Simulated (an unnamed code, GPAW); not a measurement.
# Dielectric function and optical constants of Sn2SO (model structure), part 3 of 3

Aim: the dielectric function of Sn2SO (model structure), and the optical constants that follow from it. The cell was made here by substitution or stacking, whether or not such a phase is known. It was built so: 1 of the 2 S atoms of the cell replaced by O in the Cmcm structure of SnS. The cell is first relaxed with the unnamed code.

GPAW 26.7.0; DFT, PBE, plane-wave PAW (GPAW data sets), scalar-relativistic, RPA, optical limit.

So far. Step 3 (Ground state): The gap, 0.14 eV, is so small that the occupations stay smeared, and the carriers that the smearing makes get a Drude term.

## Step 5: Dielectric function, RPA

Local fields let the induced charge screen the field inside the cell, which as a rule lowers ε, most along directions where the density is uneven.

This step: DFT, PBE, plane-wave PAW (GPAW data sets), scalar-relativistic, RPA, optical limit (GPAW 26.7.0).

df.py reads:

```python
from gpaw.response.df import DielectricFunction

df = DielectricFunction('full.gpw', frequencies={'type': 'nonlinear', 'domega0': 0.03, 'omega2': 8},
                        ecut=30,
                        eta=0.05,
                        nbands=61,
                        rate=0.1,
                        txt='df.txt')
for direction in ['x', 'y', 'z']:
    df.get_dielectric_function(xc='RPA', direction=direction, filename=f'df_{direction}.csv')
```

Run with:

```bash
OMP_NUM_THREADS=1 python df.py
```

What it wrote:

```text
Using integrator: PointIntegrator
NonLinearFrequencyDescriptor(from 0.000 to 53.065 eV, 473 points)
Nonperiodic BCs:  [False False False]
Using integrator: PointIntegrator
NonLinearFrequencyDescriptor(from 0.000 to 53.065 eV, 473 points)
Nonperiodic BCs:  [False False False]
Using integrator: PointIntegrator

Calculating chi0 body with:
    Ground state adapter containing:
    Number of spins: 1
    Number of kpoints: 800
    Number of irreducible kpoints: 227
    Number of completely occupied states: 19
    Number of partially occupied states: 21

    Linear response parametrization:
    q_c: [0.0, 0.0, 0.0]
    Number of frequency points: 473
    Planewave cutoff: 30.0
    Number of bands: 61
    Number of planewaves: 31
    Broadening (eta): 0.05

Integrating chi0 body.

Symmetries of q_c:
    Direct symmetries (Uq -> q): 2
    Indirect symmetries (TUq -> q): 2
In total 4 allowed symmetries.

227 groups of equivalent kpoints. 71.625% reduction.

Integral kind: spectral function

Calculating chi0 optical extensions with:
    Ground state adapter containing:
    Number of spins: 1
    Number of kpoints: 800
    Number of irreducible kpoints: 227
    Number of completely occupied states: 19
    Number of partially occupied states: 21

    Linear response parametrization:
    Number of frequency points: 473
    Planewave cutoff: 30.0
    Number of bands: 61
    Number of planewaves: 31
    Broadening (eta): 0.05
Integrating chi0 head and wings.

Symmetries of q_c:
    Direct symmetries (Uq -> q): 2
    Indirect symmetries (TUq -> q): 2
In total 4 allowed symmetries.

227 groups of equivalent kpoints. 71.625% reduction.

Integral kind: spectral function wings

Calculating drude chi0 with:
    Number of frequency points:473
    Plasma frequency decay rate: 0.1 eV

    Ground state adapter containing:
    Number of spins: 1
    Number of kpoints: 800
    Number of irreducible kpoints: 227
    Number of completely occupied states: 19
    Number of partially occupied states: 21

Symmetries of q_c:
    Direct symmetries (Uq -> q): 2
    Indirect symmetries (TUq -> q): 2
In total 4 allowed symmetries.

227 groups of equivalent kpoints. 71.625% reduction.

Integral kind: intraband
Plasma frequency:
[[1.06+0.j 0.  +0.j 0.  -0.j]
 [0.  +0.j 0.57-0.j 0.  +0.j]
 [0.  -0.j 0.  +0.j 0.14+0.j]]
```

This step gave:

| Item | Value |
| --- | --- |
| centre of weight of the strongest loss peak in the window | 16.10 eV |

Some rows of df_x.csv (energy; Re and Im without local fields; Re and Im with them):

```text
0.000000, 137.821087, 0.000000, 136.761424, 0.000000
0.555532, 24.593280, 35.906711, 23.776062, 35.169332
1.143969, 18.396550, 4.198117, 17.263747, 4.116372
1.768324, 9.373200, 12.646397, 8.317313, 12.129156
2.431988, 9.791758, 21.858328, 10.148364, 19.936784
3.138794, 3.355036, 10.418227, 2.453315, 9.953673
3.893091, -2.602338, 9.903091, -3.038818, 9.415168
4.699832, -0.472715, 10.661444, -0.752346, 9.112653
5.564682, -4.512727, 5.171257, -4.435062, 5.055617
6.494155, -2.024395, 3.440112, -2.008009, 3.083456
7.495775, -0.473494, 4.403849, -0.547283, 3.222853
8.578281, -1.081512, 3.055192, -0.614103, 2.413948
9.751884, -0.786689, 2.375988, -0.405681, 1.795403
11.028587, -1.248269, 1.534346, -0.533641, 1.619087
12.422601, -0.836893, 0.773895, -0.788271, 1.117933
13.950874, -0.378873, 0.455182, -0.355824, 0.536507
15.633783, -0.057536, 0.425049, 0.047584, 0.458391
17.496047, 0.219919, 0.323615, 0.294502, 0.340624
19.567954, 0.383636, 0.198229, 0.461917, 0.231550
```

The Im ε has structure finer than the step of the table below, so its rows give means over 0.5 eV, whole bins alone (the curve runs from 0.305 to 19.9 eV). Peaks (eV: height): E ∥ x 0.56: 35.2, 1.66: 19.8, 2.74: 21.9, 3.55: 16.3; E ∥ y 0.65: 13.7, 1.66: 11.1, 2.66: 11.7, 2.94: 14.0, 3.38: 16.2, 3.72: 14.0, 4.07: 11.5; E ∥ z 0.81: 37.0, 1.18: 21.6, 1.45: 20.0, 2.47: 31.3, 3.51: 12.9.

Sum at mesh points, not converged in k. Table of Im ε by photon energy; means over each step:

```csv
photon energy (eV),E ∥ x,E ∥ y,E ∥ z
1.0,6.11,5.80,21.4
1.5,13.7,7.58,14.1
2.0,12.4,5.98,14.2
2.5,20.6,9.35,25.8
3.0,13.0,11.7,13.4
3.5,15.3,13.5,11.4
4.0,9.26,10.1,8.83
4.5,8.61,8.96,6.22
5.0,8.49,7.96,7.70
5.5,6.00,6.43,5.92
6.0,4.05,4.53,4.37
6.5,3.10,3.56,3.69
7.0,1.97,2.73,2.71
7.5,2.94,2.57,2.77
8.0,2.85,2.72,2.86
8.5,2.19,2.21,1.98
9.0,2.26,1.95,2.07
9.5,1.89,1.86,1.68
10.0,2.03,1.80,1.82
10.5,1.80,2.00,1.42
11.0,1.48,1.86,1.28
11.5,1.41,1.66,1.33
12.0,1.30,1.59,1.17
12.5,1.04,1.18,1.01
13.0,0.746,1.04,0.964
13.5,0.750,0.984,0.782
14.0,0.574,0.939,0.620
14.5,0.519,0.854,0.526
15.0,0.452,0.713,0.463
15.5,0.450,0.597,0.393
16.0,0.402,0.583,0.373
16.5,0.403,0.517,0.384
17.0,0.319,0.477,0.312
17.5,0.332,0.430,0.326
18.0,0.320,0.436,0.314
18.5,0.294,0.437,0.303
19.0,0.243,0.429,0.267
19.5,0.236,0.430,0.266
```

Values under 1 per cm are given as 1; sum at mesh points, not converged in k. Absorption coefficient against photon energy:

```
photon energy (eV)  E ∥ x (1/cm)  E ∥ y (1/cm)  E ∥ z (1/cm)
              1.01         80476         59683         1.2e5
              1.99         2.5e5         1.3e5         3.1e5
              3.02         8.0e5         6.0e5         8.7e5
              3.98         1.0e6         8.3e5         1.2e6
              4.98         1.2e6         1.1e6         1.1e6
              6.02         1.2e6         1.1e6         1.3e6
              6.99         9.4e5         1.1e6         1.2e6
              8.03         1.3e6         1.1e6         1.3e6
              9.02         1.2e6         1.1e6         1.2e6
             10.03         1.2e6         9.4e5         1.3e6
             11.03         1.2e6         1.2e6         1.1e6
             12.02         1.2e6         1.3e6         1.2e6
             13.00         1.1e6         1.0e6         1.0e6
             14.04         9.2e5         1.1e6         9.5e5
             14.96         8.0e5         9.8e5         8.2e5
             16.03         5.9e5         8.4e5         5.6e5
             16.96         5.2e5         6.9e5         4.7e5
             18.05         4.4e5         5.7e5         4.3e5
             18.97         3.5e5         6.1e5         3.8e5
```

The loss function −Im 1/ε at q → 0 has structure finer than the step of the table below, so its rows give means over 1 eV, whole bins alone (the curve runs from 0.305 to 19.9 eV). Peaks (eV: height): E ∥ x 15.2: 2.55, 15.9: 2.55, 16.6: 2.47, 18.5: 1.68; E ∥ y 16.5: 1.85; E ∥ z 15.6: 2.61, 16.6: 2.34.

Sum at mesh points, not converged in k. Loss function −Im 1/ε at q → 0 against energy loss; means over each step:

```csv
energy loss (eV),E ∥ x,E ∥ y,E ∥ z
1,0.0303,0.0327,0.0257
2,0.0366,0.0444,0.0351
3,0.0655,0.0548,0.0688
4,0.0946,0.0953,0.109
5,0.108,0.124,0.135
6,0.163,0.181,0.175
7,0.319,0.307,0.269
8,0.330,0.367,0.303
9,0.408,0.492,0.422
10,0.457,0.526,0.497
11,0.556,0.535,0.674
12,0.609,0.612,0.724
13,0.924,0.899,0.902
14,1.39,1.08,1.38
15,2.11,1.39,2.13
16,2.21,1.69,2.31
17,2.10,1.74,1.94
18,1.57,1.39,1.40
19,1.13,1.19,1.05
```

The reflectivity at normal incidence has structure finer than the step of the table below, so its rows give means over 1 eV, whole bins alone (the curve runs from 0.305 to 19.9 eV). Peaks (eV: height): E ∥ x 0.6: 58.1, 1.7: 48.5, 2.8: 55.4, 3.8: 58.3, 5.4: 56.6, 6.8: 51.5, 8.1: 41.3; E ∥ y 0.6: 43.9, 1.6: 38.9, 2.2: 38.9, 3.4: 47.7, 3.8: 47.1, 4.6: 45.8, 5.9: 50.7; E ∥ z 0.8: 58.9, 1.2: 50.0, 1.5: 48.7, 2.8: 61.2, 4.0: 57.8, 6.1: 52.6, 6.8: 47.8.

Sum at mesh points, not converged in k. Reflectivity at normal incidence against photon energy; means over each step:

```
photon energy (eV)  E ∥ x (%)  E ∥ y (%)  E ∥ z (%)
                 1       41.6       35.4       49.4
                 2       44.8       34.0       45.4
                 3       46.5       40.4       52.6
                 4       47.7       41.1       47.6
                 5       47.2       42.0       41.5
                 6       50.2       43.4       45.8
                 7       37.8       35.4       40.0
                 8       33.7       28.5       36.9
                 9       30.7       25.6       33.6
                10       29.0       20.4       31.2
                11       31.3       23.2       28.9
                12       32.4       26.0       28.7
                13       34.9       23.5       28.4
                14       31.1       20.5       30.8
                15       23.0       20.4       24.0
                16       16.1       15.0       15.2
                17       11.9       11.2       10.5
                18       7.88       7.19       6.82
                19       5.51       5.69       4.83
```

The Im ε, E ∥ x has structure finer than the step of the table below, so its rows give means over 1 eV, whole bins alone (the curve runs from 0.305 to 19.9 eV). Peaks (eV: height): without local fields 0.6: 35.9, 1.7: 20.7, 2.3: 23.8, 3.6: 17.1; with local fields 0.6: 35.2, 1.7: 19.8, 2.7: 21.9, 3.6: 16.3.

Sum at mesh points, not converged in k. The Im ε, E ∥ x by photon energy; means over each step:

```
photon energy (eV)  without local fields  with local fields
                 1                  11.6               11.4
                 2                  16.8               15.6
                 3                  15.7               15.3
                 4                  11.4               10.7
                 5                  9.24               8.21
                 6                  4.35               4.00
                 7                  2.98               2.46
                 8                  3.53               2.69
                 9                  2.65               2.19
                10                  2.31               1.98
                11                  1.40               1.50
                12                 0.955               1.30
                13                 0.672              0.792
                14                 0.530              0.606
                15                 0.427              0.463
                16                 0.380              0.423
                17                 0.304              0.337
                18                 0.307              0.326
                19                 0.231              0.246
```

Optical constants at common wavelengths, from n + ik = √ε:

| wavelength (nm) | n x | k x | R (%) x | 1/α x | n y | k y | R (%) y | 1/α y |
| --- | --- | --- | --- | --- | --- | --- | --- | --- |
| 1550 | 3.42 | 1.096 | 34.1 | 113 nm | 3.47 | 0.944 | 33.5 | 131 nm |
| 1064 | 4.27 | 0.563 | 39.2 | 150 nm | 3.70 | 1.043 | 36.2 | 81 nm |
| 800 | 4.60 | 1.706 | 46.3 | 37 nm | 3.82 | 1.107 | 37.6 | 58 nm |
| 450 | 3.10 | 3.285 | 55.2 | 11 nm | 3.28 | 1.434 | 35.6 | 25 nm |
| 405 | 2.35 | 2.332 | 43.6 | 14 nm | 3.22 | 1.925 | 40.1 | 17 nm |
| 248 | 1.60 | 2.347 | 47.8 | 8.4 nm | 1.87 | 2.227 | 43.3 | 8.9 nm |
| 193 | 0.86 | 1.741 | 47.0 | 8.8 nm | 1.07 | 1.659 | 39.3 | 9.3 nm |

In reflection the computed colour is faintly blue: x = 0.295, y = 0.318, luminous reflectivity 44 %.

## Step 6: Summary of results

```
centre of weight of the strongest loss peak in the window, first axis : 16.1 eV
```

**Reading.** At this level (PBE, RPA) Sn2SO is a semimetal or has a tiny gap, with few carriers whose number hangs on mesh and smearing,. The mesh is too coarse to trust the carriers' weight, the reflectivity or the colour to better than tens of per cent. The cell grew by 8.3 % in volume. In reflection the computed colour is faintly blue: x = 0.295, y = 0.318, luminous reflectivity 44 %. The carriers' damping of 0.1 eV is typed, not computed; it shapes the response at the lowest energies. Spin-orbit coupling is left out although heavy atoms are present. The gap is so small that the smearing puts carriers across it; at a true gap they would be absent, and excitons are missing too. In this version of GPAW the matrix elements of the optical limit are incomplete, which can lower ε − 1 by up to a tenth where first-row anions or d states rule, and shift it by more in d metals. GPAW's carrier term has the form −ωp²/(ω + i·rate)², which damps like twice the rate and fails at low energy, so the curves leave the lowest energies out. The sum runs over mesh points 0.20 Å⁻¹ apart with no interpolation, so peaks are partly noise of the mesh, and the Drude plasma energy, a sum over the Fermi surface, isn't converged.

[Machine, clock and banner lines and Python warnings are left out of the logs.]

[Logs are printed without paths, hosts, clocks, repeated set-up lines and the standing remarks that a program may print on its own settings, such as how far it seeks lower states.]

[Hosts, paths, dates, database ids (printed as entryN), source tags and the programs' standing remarks are cut or masked in the printed files.]
